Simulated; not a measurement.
Entries from a set of simulations; values are calculated unless marked as measured.

```
MnSe (Fm-3m): electron–phonon coupling and resistivity
1.0
     0.00000    2.61140    2.61140
     2.61140    0.00000    2.61140
     2.61140    2.61140    0.00000
Mn Se
1 1
Direct
  0.00000 0.00000 0.00000
  0.50000 0.50000 0.50000
# method: DFT PBEsol, scalar-relativistic, plane waves, PAW
# program: unnamed code
# settings of one run: cutoff 420 eV, 12×12×12 k-mesh, Gaussian occupations, smearing width 0.15 eV, collinear spin, 20×20×20 scattering mesh, 4×4×4 q-mesh, starting moments 4.27 0 μB
# cost: 9 runs, 18 min in all on 4 threads of Arm Neoverse V2, shared host (the runs of this entry)
# notes: The run is spin-polarised, with a total moment of 4.31 μB a cell (absolute 4.31). The crystal may be a metal at this level alone. This may be a metal at this level alone: the functional, the spin order or a missing U can close a gap that the real material has. In the run quoted no mode is imaginary at the wavevectors of the 4×4×4 mesh; wavevectors off that mesh are interpolated. Only scattering by harmonic phonons counts; impurities, grain boundaries, magnons and spin disorder and thermal expansion are left out. The magnetic order is the one started from and need not be the ground state.
# run: PBEsol, q 4×4×4, k 12×12×12, scattering 20×20×20
# coupling constant λ: spin up: 0.484; spin down: 0.472
# log mean phonon energy ħω_log: spin up: 12.7 meV; spin down: 14.1 meV
# states at the Fermi level: spin up: 0.448 states/eV/spin/cell; spin down: 0.723 states/eV/spin/cell
# resistivity at 300 K: 19.1 μΩ cm
# Drude plasma energy: spin up: 4.68 eV; spin down: 3.20 eV
# resistivity times mean free path: 10.1 × 10⁻¹⁶ Ω m²
# Hall coefficient at 300 K: 16 × 10⁻¹¹ m³/C
# change between its two finest scattering meshes: λ 5 %, resistivity at 300 K 4 %
# time of that run: 13 min
```

[Logs are printed without paths, hosts, clocks, repeated set-up lines and the standing remarks that a program may print on its own settings, such as how far it seeks lower states.]

[Hosts, paths, dates, database ids (printed as entryN), source tags and the programs' standing remarks are cut or masked in the printed files.]
